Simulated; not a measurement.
# LaHg (Pm-3m): Grüneisen parameters

Aim: how the phonons of LaHg (Pm-3m) shift with volume, and the thermal expansion that follows.

Method: DFT PBEsol, scalar-relativistic, plane waves, PAW; PAW set soft_1.

This is a report of a sequence of runs, with most program output left out.

**1. Starting point**

Symmetry: Pm-3m, No. 221, cubic system. Conventional cell: a = 3.836 Å, b = 3.836 Å, c = 3.836 Å, α = 90.00°, β = 90.00°, γ = 90.00°. La has 8 Hg at 3.32 Å nearest. Nearest to Hg lie 8 La at 3.32 Å. Farther neighbours are not listed.

**2. Response at finite wavevector**

The cell comes from relaxations at this level that are not shown. Stability and thermal properties need the whole zone. Linear response on a 4×4×4 q mesh gives force constants as far as a supercell of that size would.

input.yaml reads:

```yaml
crystal:
  lattice:
    - [3.836386976, 0.0, 0.0]
    - [0.0, 3.836386976, 0.0]
    - [0.0, 0.0, 3.836386976]
  atoms:
    - { symbol: La, position: [0.5, 0.5, 0.5] }
    - { symbol: Hg, position: [0.0, 0.0, 0.0] }
kpoints:
  mp_grid: { grid: [12, 12, 12] }
hamiltonian:
  xc: pbesol
  pseudopotentials: { kind: paw, paw: { folder: soft_1 }, xc_functional: pbe }
scf:
  occupations: { method: methfessel_paxton, width: 0.2 }
output:
  eigenvalues: true
phonons:
  method: dfpt
  qmesh: [4, 4, 4]
  temperatures: { t_max: 1000, t_step: 50 }
  qpath:
    path:
      - [[0.0, 0.0, 0.0], [0.0, 0.5, 0.0], [0.5, 0.5, 0.0], [0.0, 0.0, 0.0], [0.5, 0.5, 0.5], [0.0, 0.5, 0.0]]
      - [[0.5, 0.5, 0.5], [0.5, 0.5, 0.0]]
    npoints: 10
```

Run with:

```bash
dft run input.yaml --threads 4 --pin off --max-ram 10240MiB --backend cpu --events-out ev --progress --plain --runs-dir out
```

Wall time 5.7 min (4 threads of AMD EPYC 9R14 (Zen 4), shared host); peak memory 3.6 GiB.

This step gave:

```
volume per atom                                         : 28.23 Å³
gap on the k-mesh                                       : 0 eV
sum-rule residual before enforcement                    : 4.69e-5 eV/Å²
lowest frequency on the path                            : -25.08 cm⁻¹
point group                                             : m-3m
highest frequency on the path or at a solved wavevector : 107.8 cm⁻¹
highest optical mode at the zone centre (no LO-TO term) : 80.63 cm⁻¹
lowest optical zone-centre mode                         : 80.63 cm⁻¹
lowest mode on the q mesh (acoustic modes at Γ apart)   : -25.08 cm⁻¹
```

Frequencies (cm⁻¹) solved at each irreducible wavevector; negative means imaginary. Frequencies by wavevector, by row:

```csv
q in reciprocal lattice units,star,mode 1,mode 2,mode 3,mode 4,mode 5,mode 6
0 0 0,1,0,0,0,80.6,80.6,80.6
0 0 0.25,6,33.2,33.2,47.8,77.5,77.5,85.7
0 0 -0.5,3,53.8,53.8,64.5,71.8,71.8,89.8
0 0.25 0.25,12,14.9,40.9,56.2,71.7,85.7,89
0 0.25 -0.5,12,29.4,37.2,54.5,63.4,94.2,100
0 -0.5 -0.5,3,-25.1,-25.1,51.6,57.6,103.5,103.5
0.25 0.25 0.25,8,38.9,38.9,43.5,88.2,88.2,88.3
0.25 0.25 -0.5,12,19.2,40.9,53.6,85.6,90.8,102
0.25 -0.5 -0.5,6,34.7,34.7,56.8,75.4,106.7,106.7
-0.5 -0.5 -0.5,1,57,57,57,107.8,107.8,107.8
```

Symmetry leaves 10 wavevectors to solve. The lowest mode among them, the acoustic zeros apart, lies at q = (0, -0.5, -0.5) and is imaginary, 25.1i cm⁻¹, so the energy falls along it.

**3. Relaxing at another volume, volume ratio 0.97**

The volume is scaled by 0.97 and held; symmetry leaves nothing to relax, so this is a single point. The modes can then be followed against volume.

input.yaml, the sections that differ from step 2:

```yaml
crystal:
  lattice:
    - [3.7976329428, 0.0, 0.0]
    - [0.0, 3.7976329428, 0.0]
    - [0.0, 0.0, 3.7976329428]
  atoms:
    - { symbol: La, position: [0.5, 0.5, 0.5] }
    - { symbol: Hg, position: [0.0, 0.0, 0.0] }
output:
  forces: true
  stress: true
  eigenvalues: true
# kpoints, hamiltonian, scf: as in step 2
# phonons: removed
```

Run time: 1.3 s. Hardware: 4 threads; peak memory 0.49 GiB; 4.2 s of CPU time.

This step gave:

```yaml
pressure: 1.876 GPa
volume_per_atom: 27.38 Å³
```

The run ends at a pressure of 1.88 GPa.

**4. Phonons at the other volume, volume ratio 0.97**

The phonons are repeated at this volume on the same k and q meshes.

Edit input.yaml of step 3 so:

```diff
@@ -16,4 +16,11 @@
 output:
-  forces: true
-  stress: true
   eigenvalues: true
+phonons:
+  method: dfpt
+  qmesh: [4, 4, 4]
+  temperatures: { t_max: 1000, t_step: 50 }
+  qpath:
+    path:
+      - [[0.0, 0.0, 0.0], [0.0, 0.5, 0.0], [0.5, 0.5, 0.0], [0.0, 0.0, 0.0], [0.5, 0.5, 0.5], [0.0, 0.5, 0.0]]
+      - [[0.5, 0.5, 0.5], [0.5, 0.5, 0.0]]
+    npoints: 10
```

The job ended after 5.5 min (4 threads; peak memory 3.5 GiB; 21 min of CPU time).

This step gave:

```yaml
sum_rule_residual_before_enforcement: 1.14e-5 eV/Å²
lowest_frequency_on_the_path: -31.68 cm⁻¹
highest_frequency_on_the_path_or_at_a_solved_wavevector: 113.6 cm⁻¹
highest_optical_mode_at_the_zone_centre_no_lo_to_term: 87.59 cm⁻¹
lowest_optical_zone_centre_mode: 87.59 cm⁻¹
lowest_mode_on_the_q_mesh_acoustic_modes_at_gamma_apart: -31.68 cm⁻¹
```

Frequencies (cm⁻¹) solved at each irreducible wavevector; negative means imaginary. Frequencies by wavevector, by row:

```csv
q in reciprocal lattice units,star,mode 1,mode 2,mode 3,mode 4,mode 5,mode 6
0 0 0,1,0,0,0,87.6,87.6,87.6
0 0 0.25,6,35.3,35.3,50.5,83.9,83.9,92.2
0 0 -0.5,3,58.2,58.2,69.1,76.5,76.5,95.6
0 0.25 0.25,12,11,44,60.5,77.7,91.1,96.7
0 0.25 -0.5,12,29.2,38.1,58.7,68.4,101.4,106.9
0 -0.5 -0.5,3,-31.7,-31.7,55.6,63.1,110.6,110.6
0.25 0.25 0.25,8,40.6,40.6,45.6,95.1,95.2,95.2
0.25 0.25 -0.5,12,18.1,42,58.4,90.5,98.2,108.9
0.25 -0.5 -0.5,6,34.9,34.9,61.5,80.2,113.3,113.3
-0.5 -0.5 -0.5,1,61.9,61.9,61.9,112.9,112.9,112.9
```

The highest optical mode at the zone centre (no LO-TO term) is 87.6 cm⁻¹, +7.0 cm⁻¹ against the base run.

**5. Relaxing at another volume, volume ratio 1.03**

The volume is scaled by 1.03 and held; symmetry leaves nothing to relax, so this is a single point. The modes can then be followed against volume.

input.yaml, the sections that differ from step 4:

```yaml
crystal:
  lattice:
    - [3.8743734759, 0.0, 0.0]
    - [0.0, 3.8743734759, 0.0]
    - [0.0, 0.0, 3.8743734759]
  atoms:
    - { symbol: La, position: [0.5, 0.5, 0.5] }
    - { symbol: Hg, position: [0.0, 0.0, 0.0] }
output:
  forces: true
  stress: true
  eigenvalues: true
# kpoints, hamiltonian, scf: as in step 4
# phonons: removed
```

Elapsed: 1.3 s, on 4 threads; peak memory 0.49 GiB; 4.4 s of CPU time.

This step gave:

```
pressure        : -1.604 GPa
volume per atom : 29.08 Å³
```

The run ends at a pressure of -1.60 GPa.

**6. Phonons at the other volume, volume ratio 1.03**

Edit input.yaml of step 5 so:

```diff
@@ -16,4 +16,11 @@
 output:
-  forces: true
-  stress: true
   eigenvalues: true
+phonons:
+  method: dfpt
+  qmesh: [4, 4, 4]
+  temperatures: { t_max: 1000, t_step: 50 }
+  qpath:
+    path:
+      - [[0.0, 0.0, 0.0], [0.0, 0.5, 0.0], [0.5, 0.5, 0.0], [0.0, 0.0, 0.0], [0.5, 0.5, 0.5], [0.0, 0.5, 0.0]]
+      - [[0.5, 0.5, 0.5], [0.5, 0.5, 0.0]]
+    npoints: 10
```

Wall time 5.8 min (4 threads); peak memory 3.6 GiB; 22 min of CPU time.

Numbers from this step:

| Quantity | Value |
| --- | --- |
| sum-rule residual before enforcement | 6.40e-5 eV/Å² |
| lowest frequency on the path | -18.08 cm⁻¹ |
| highest frequency on the path or at a solved wavevector | 102.8 cm⁻¹ |
| highest optical mode at the zone centre (no LO-TO term) | 73.9 cm⁻¹ |
| lowest optical zone-centre mode | 73.9 cm⁻¹ |
| lowest mode on the q mesh (acoustic modes at Γ apart) | -18.08 cm⁻¹ |

The highest optical mode at the zone centre (no LO-TO term) is 73.9 cm⁻¹, -6.7 cm⁻¹ against the base run.

**7. Grüneisen parameters**

The Grüneisen parameter of a mode is minus the logarithmic change of its frequency with volume, −d ln ω / d ln V; weighted by heat capacity it gives the expansion.

This step gave:

| Property | Result |
| --- | --- |
| bulk modulus | 58 GPa |

The phonon branches at the labelled points (cm⁻¹):

```csv
point,branch 1,branch 2,branch 3,branch 4,branch 5,branch 6
Γ,0,0,0,81,81,81
halfway,33,33,48,78,78,86
X,54,54,64,72,72,90
halfway,29,37,54,63,94,100
M,-25,-25,52,58,104,104
halfway,15,41,56,72,86,89
Γ,0,0,0,81,81,81
halfway,39,39,44,88,88,88
R,57,57,57,108,108,108
halfway,19,41,54,86,91,102
X,54,54,64,72,72,90
jump to R,57,57,57,108,108,108
halfway,35,35,57,75,107,107
M,-25,-25,52,58,104,104
```

The same for volume x 0.97:

```csv
point,branch 1,branch 2,branch 3,branch 4,branch 5,branch 6
Γ,0,0,0,88,88,88
X,58,58,69,76,76,96
M,-32,-32,56,63,111,111
Γ,0,0,0,88,88,88
R,62,62,62,113,113,113
X,58,58,69,76,76,96
R,62,62,62,113,113,113
M,-32,-32,56,63,111,111
```

The same for volume x 1.03:

```csv
point,branch 1,branch 2,branch 3,branch 4,branch 5,branch 6
Γ,0,0,0,74,74,74
X,49,49,60,67,67,84
M,-18,-18,48,52,97,97
Γ,0,0,0,74,74,74
R,52,52,52,103,103,103
X,49,49,60,67,67,84
R,52,52,52,103,103,103
M,-18,-18,48,52,97,97
```

**8. Results**

| Property | Result |
| --- | --- |
| bulk modulus | 58 GPa |

What this shows: No expansion is given, because modes are imaginary at one volume or more. The highest optical mode at Γ goes from 88 to 74 cm⁻¹ as the cell grows, a Grüneisen parameter of 2.83. Branches are matched by rank, so values near crossings are rough. With no gap, or one that is small against the smearing, the frequencies hang on the k mesh and the smearing, most of all near Kohn anomalies. The phonon runs are without spin polarisation, although the cell has an odd electron count. Spin-orbit coupling is left out, which can matter for the heavy elements here. The PAW files were made for PBE and serve the other functionals too.

[Logs are printed without paths, hosts, clocks, repeated set-up lines and the standing remarks that a program may print on its own settings, such as how far it seeks lower states.]

[Hosts, paths, dates, database ids (printed as entryN), source tags and the programs' standing remarks are cut or masked in the printed files.]
